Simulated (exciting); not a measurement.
# Core excitons at the Cl K edge of KClO3

Wanted: the near-edge spectrum and the bound core excitons at the Cl K edge of KClO3.

Calculated with exciting sodium; X-ray absorption, core-level Bethe-Salpeter equation, exchange and statically screened direct term, Tamm-Dancoff, all-electron LAPW+lo PBEsol.

This is a report of a sequence of runs, with most program output left out.

## 1. The starting structure

It takes space group R3m (No. 160, trigonal). The conventional cell has a = 5.824 Å, b = 5.824 Å, c = 9.105 Å, α = 90.00°, β = 90.00°, γ = 120.00°. Nearest to K lie 9 O at 2.92 to 3.06 Å. Cl has 3 O at 1.51 Å nearest. Nearest to O lie 1 Cl at 1.51 Å and 3 K at 2.92 to 3.06 Å. Farther neighbours and most contacts between anions are not listed.

As a file:

```cif
data_structure
_symmetry_space_group_name_H-M 'P 1'
_symmetry_Int_Tables_number 1
_cell_length_a 4.5296
_cell_length_b 4.5296
_cell_length_c 4.5296
_cell_angle_alpha 80.015
_cell_angle_beta 80.015
_cell_angle_gamma 80.015
_cell_volume 89.15
loop_
_atom_site_label
_atom_site_type_symbol
_atom_site_fract_x
_atom_site_fract_y
_atom_site_fract_z
_atom_site_occupancy
K1 K 0.98146 0.98146 0.98146 1
Cl2 Cl 0.48914 0.48914 0.48914 1
O3 O 0.41275 0.41275 0.82886 1
O4 O 0.41275 0.82886 0.41275 1
O5 O 0.82886 0.41275 0.41275 1
```

Differences between curves are given as r.m.s. difference over r.m.s. height.

## 2. Ground state

The species files are the program's own, with muffin-tin radii set in the input.

The input, input.xml:

```
<input>
  <title>KClO3</title>
  <structure speciespath="." autormt="false" epslat="1.0e-5">
    <crystal>
      <basevect>5.5028979691 3.1770996238 5.7351362421</basevect>
      <basevect>-5.5028979691 3.1770996238 5.7351362421</basevect>
      <basevect>0.0000000000 -6.3541992476 5.7351362421</basevect>
    </crystal>
    <species speciesfile="K.xml" rmt="2.100">
      <atom coord="0.9814630000 0.9814630000 0.9814630000"/>
    </species>
    <species speciesfile="Cl.xml" rmt="1.384">
      <atom coord="0.4891360000 0.4891360000 0.4891360000"/>
    </species>
    <species speciesfile="O.xml" rmt="1.384">
      <atom coord="0.4127520000 0.4127520000 0.8288610000"/>
      <atom coord="0.4127520000 0.8288610000 0.4127520000"/>
      <atom coord="0.8288610000 0.4127520000 0.4127520000"/>
    </species>
  </structure>
  <groundstate do="fromscratch" xctype="GGA_PBE_SOL" ngridk="3 3 3" rgkmax="7" gmaxvr="14" nempty="8" swidth="0.001" maxscl="100" epsengy="1e-5"/>
</input>
```

Started as:

```sh
$ OMP_NUM_THREADS=1 mpirun -n 2 exciting
```

Elapsed: 4.5 min, on 2 MPI ranks of Arm Neoverse V1, shared host.

The mesh shows a gap of 5.58 eV. Core levels (Dirac, from the valence top):

```tsv
atom	level	energy (eV)
K	1s1/2	-3508.9
K	2s1/2	-344.9
K	2p1/2	-273.9
K	2p3/2	-271.0
Cl	1s1/2	-2745.1
Cl	2s1/2	-249.8
Cl	2p1/2	-190.3
Cl	2p3/2	-188.6
O	1s1/2	-503.0
```

## 3. A richer basis for the empty states

Each species file gets more local orbitals, built from u and its energy derivative at 0.15 Ha and u at 0.9 Ha.

input.xml is that of step 2.

The input, SPECIES.xml, added lines:

```
<lo l="L">  <!-- L = 0, 1, 2 -->
  <wf matchingOrder="0" trialEnergy="0.1500" searchE="false"/>
  <wf matchingOrder="1" trialEnergy="0.1500" searchE="false"/>
  <wf matchingOrder="0" trialEnergy="0.9000" searchE="false"/>
</lo>
```

Started as:

```sh
$ OMP_NUM_THREADS=1 mpirun -n 2 exciting
```

Wall time 4.9 min (2 MPI ranks).

Against the first ground state the total energy moves by -14 meV an atom and the gap by 0.00 eV.

## 4. Screening, kernels and BSE for Cl atom 2

The absorber has nearest neighbours 3 O at 1.51 Å (site symmetry 3m).

Changes to input.xml since step 3:

```diff
@@ -20,3 +20,20 @@
   </structure>
-  <groundstate do="fromscratch" xctype="GGA_PBE_SOL" ngridk="3 3 3" rgkmax="7" gmaxvr="14" nempty="8" swidth="0.001" maxscl="100" epsengy="1e-5"/>
+  <groundstate do="skip" xctype="GGA_PBE_SOL" ngridk="3 3 3" rgkmax="7" gmaxvr="14" nempty="8" swidth="0.001" maxscl="100" epsengy="1e-5"/>
+  <xs xstype="BSE" ngridk="3 3 3" ngridq="3 3 3" vkloff="0.097 0.273 0.493" rgkmax="7" nempty="40" gqmax="3" lmaxapwwf="5" lmaxemat="2" broad="0.01654" tevout="true">
+    <energywindow intv="100.640 102.257" points="439"/>
+    <screening screentype="full" nempty="65"/>
+    <BSE xas="true" xasspecies="2" xasatom="1" xasedge="K" bsetype="singlet" nstlxas="1 36"/>
+    <qpointset>
+      <qpoint>0 0 0</qpoint>
+    </qpointset>
+    <plan>
+      <doonly task="xsgeneigvec"/>
+      <doonly task="writepmatxs"/>
+      <doonly task="scrgeneigvec"/>
+      <doonly task="scrwritepmat"/>
+      <doonly task="screen"/>
+      <doonly task="scrcoulint"/>
+      <doonly task="exccoulint"/>
+    </plan>
+  </xs>
 </input>
```

The input, input.xml for the last start (plan only):

```
  <plan>
    <doonly task="bse"/>
  </plan>
```

Started as:

```sh
$ OMP_NUM_THREADS=1 mpirun -n 2 exciting
$ OMP_NUM_THREADS=2 exciting
```

The job ended after 21 min (2 MPI ranks).

Wall time by task: xsgeneigvec 52 s, writepmatxs 7.9 s, scrgeneigvec 52 s, scrwritepmat 7.3 s, screen 3.3 min, scrcoulint 4.8 min, exccoulint 11 min, bse 7.4 s.

The Cl K spectrum of Cl atom 2 (energy from the Kohn–Sham onset, core level to the lowest empty state found on the meshes used, 2750.30 eV; the shifted mesh sets it, since it comes nearer the band minimum than the ground-state mesh; Im ε scaled to the maximum of the singlet run; cut below the end of the band set):

```tsv
E (eV)	isotropic	ε ⊥ c	ε ∥ c
-9.0	0.02	0.03	0.01
-8.5	0.03	0.04	0.01
-8.0	0.04	0.05	0.02
-7.5	0.06	0.08	0.02
-7.0	0.11	0.15	0.04
-6.5	0.24	0.32	0.06
-6.0	0.65	0.92	0.11
-5.5	0.90	1.22	0.26
-5.0	0.54	0.44	0.73
-4.5	0.31	0.18	0.57
-4.0	0.13	0.10	0.20
-3.5	0.07	0.06	0.09
-3.0	0.05	0.04	0.06
-2.5	0.04	0.03	0.04
-2.0	0.03	0.03	0.04
-1.5	0.05	0.03	0.08
-1.0	0.05	0.04	0.07
-0.5	0.04	0.04	0.04
0.0	0.04	0.05	0.03
0.5	0.05	0.05	0.03
1.0	0.04	0.05	0.04
1.5	0.05	0.06	0.04
2.0	0.07	0.09	0.03
2.5	0.06	0.08	0.02
3.0	0.06	0.07	0.03
3.5	0.05	0.05	0.04
4.0	0.04	0.05	0.04
4.5	0.05	0.05	0.04
5.0	0.06	0.07	0.05
5.5	0.10	0.12	0.06
6.0	0.14	0.17	0.09
6.5	0.19	0.23	0.11
7.0	0.19	0.22	0.13
7.5	0.15	0.15	0.16
8.0	0.11	0.11	0.12
8.5	0.09	0.09	0.09
9.0	0.09	0.10	0.06
9.5	0.08	0.10	0.05
10.0	0.07	0.08	0.04
10.5	0.06	0.07	0.04
11.0	0.06	0.07	0.04
11.5	0.07	0.08	0.05
12.0	0.06	0.07	0.04
12.5	0.06	0.07	0.03
13.0	0.06	0.07	0.03
13.5	0.05	0.06	0.03
14.0	0.04	0.05	0.03
14.5	0.04	0.04	0.03
15.0	0.03	0.04	0.03
15.5	0.04	0.04	0.03
16.0	0.03	0.03	0.04
16.5	0.03	0.03	0.04
17.0	0.03	0.02	0.04
17.5	0.03	0.02	0.04
18.0	0.03	0.02	0.04
18.5	0.02	0.02	0.03
19.0	0.02	0.02	0.03
```

Maxima (height): -5.6 eV (1.00) and 6.8 eV (0.20).

The Hamiltonian has 1944 rows. The lowest groups of eigenvalues and the brightest ones, on the scale above. Core spinors bring spin-forbidden partners, so dark means forbidden by spin or by symmetry, and the shifted mesh splits states that symmetry would keep together:

```tsv
energy (eV)	states within 10 meV	relative strength
-5.679	4	1.00
-4.822	2	0.30
-1.337	2	0.021
-1.113	2	0.0023
-1.057	2	0.0023
-1.034	2	0.0010
2.089	4	0.014
2.105	2	0.014
7.196	2	0.022
7.418	2	0.017
```

## 5. Independent particles

Changes to input.xml since step 4:

```diff
@@ -24,3 +24,3 @@
     <screening screentype="full" nempty="65"/>
-    <BSE xas="true" xasspecies="2" xasatom="1" xasedge="K" bsetype="singlet" nstlxas="1 36"/>
+    <BSE xas="true" xasspecies="2" xasatom="1" xasedge="K" bsetype="IP" nstlxas="1 36"/>
     <qpointset>
@@ -29,9 +29,3 @@
     <plan>
-      <doonly task="xsgeneigvec"/>
-      <doonly task="writepmatxs"/>
-      <doonly task="scrgeneigvec"/>
-      <doonly task="scrwritepmat"/>
-      <doonly task="screen"/>
-      <doonly task="scrcoulint"/>
-      <doonly task="exccoulint"/>
+      <doonly task="bse"/>
     </plan>
```

Started as:

```sh
$ OMP_NUM_THREADS=2 exciting
```

It took 1.5 s on 2 threads.

Maxima (height): 0.7 eV (0.51), 4.9 eV (0.09), 9.6 eV (0.14), 11.4 eV (0.14) and 13.0 eV (0.11). The spectrum differs from the singlet run by 113 % r.m.s. Moving the earlier curve by +6.4 eV leaves 39 %. The highest maximum lies at 0.7 eV (0.51), against -5.6 eV (1.00).

## 6. Exchange alone

Changes to input.xml since step 5:

```diff
@@ -24,3 +24,3 @@
     <screening screentype="full" nempty="65"/>
-    <BSE xas="true" xasspecies="2" xasatom="1" xasedge="K" bsetype="IP" nstlxas="1 36"/>
+    <BSE xas="true" xasspecies="2" xasatom="1" xasedge="K" bsetype="RPA" nstlxas="1 36"/>
     <qpointset>
```

Started as:

```sh
$ OMP_NUM_THREADS=2 exciting
```

Run time: 9 s. Hardware: 2 threads.

Maxima (height): 0.7 eV (0.51), 4.9 eV (0.09), 9.6 eV (0.14), 11.4 eV (0.14) and 13.0 eV (0.11). The spectrum is that of the independent-particle run within 1 %.

## 7. The levels of theory side by side

```tsv
level	curve passes 0.15 (eV)	highest maximum (eV)	its height
IP	-0.3	0.7	0.51
RPA	-0.3	0.7	0.51
singlet	-6.7	-5.6	1.00
```

```tsv
E (eV)	IP	RPA	singlet
-9.0	0.00	0.00	0.02
-8.0	0.00	0.00	0.04
-7.0	0.00	0.00	0.11
-6.0	0.00	0.00	0.65
-5.0	0.01	0.01	0.54
-4.0	0.01	0.01	0.13
-3.0	0.01	0.01	0.05
-2.0	0.02	0.02	0.03
-1.0	0.06	0.06	0.05
0.0	0.28	0.28	0.04
1.0	0.49	0.49	0.04
2.0	0.30	0.30	0.07
3.0	0.09	0.09	0.06
4.0	0.08	0.08	0.04
5.0	0.09	0.09	0.06
6.0	0.05	0.05	0.14
7.0	0.05	0.05	0.19
8.0	0.06	0.06	0.11
9.0	0.10	0.10	0.09
10.0	0.12	0.12	0.07
11.0	0.14	0.14	0.06
12.0	0.12	0.12	0.06
13.0	0.11	0.11	0.06
14.0	0.09	0.09	0.04
15.0	0.08	0.08	0.03
16.0	0.08	0.08	0.03
17.0	0.09	0.09	0.03
18.0	0.10	0.10	0.03
19.0	0.11	0.11	0.02
```

## 8. What came out

| Item | Value |
| --- | --- |
| absorber and edge | Cl K, atom 2 |
| surroundings | nearest neighbours 3 O at 1.51 Å (site symmetry 3m) |
| first bright state | -5.68 eV from the Kohn–Sham onset, on this mesh |
| highest maximum | -5.6 eV |
| cost of the BSE run | 21 min on 2 MPI ranks of Arm Neoverse V1, shared host; the last task ran on as many threads |

Is a core exciton bound? Yes on this mesh: the first bright state (over 5 % of the brightest) lies at -5.68 eV from the Kohn–Sham onset. Exchange alone changes the independent-particle spectrum by 0.3 % r.m.s. Binding energies aren't converged on 27 k points, and fine structure above the first lines is partly noise of the mesh. Exchange and the short-range direct term aren't converged in the kernel cutoff. The zero comes from the shifted mesh, which comes near the band minimum without meeting it. The Kohn–Sham onset, 2750 eV, is no photon energy: the scale needs a rigid shift. No quasiparticle correction widens the gap or stretches the bands. Vibrations and energy-dependent lifetimes are left out. The structure is a Materials Project entry, computed there, and may be a hypothetical form.

[Logs are printed without paths, hosts, clocks, repeated set-up lines and the standing remarks that a program may print on its own settings, such as how far it seeks lower states.]

[Hosts, paths, dates, database ids (printed as entryN), source tags and the programs' standing remarks are cut or masked in the printed files.]
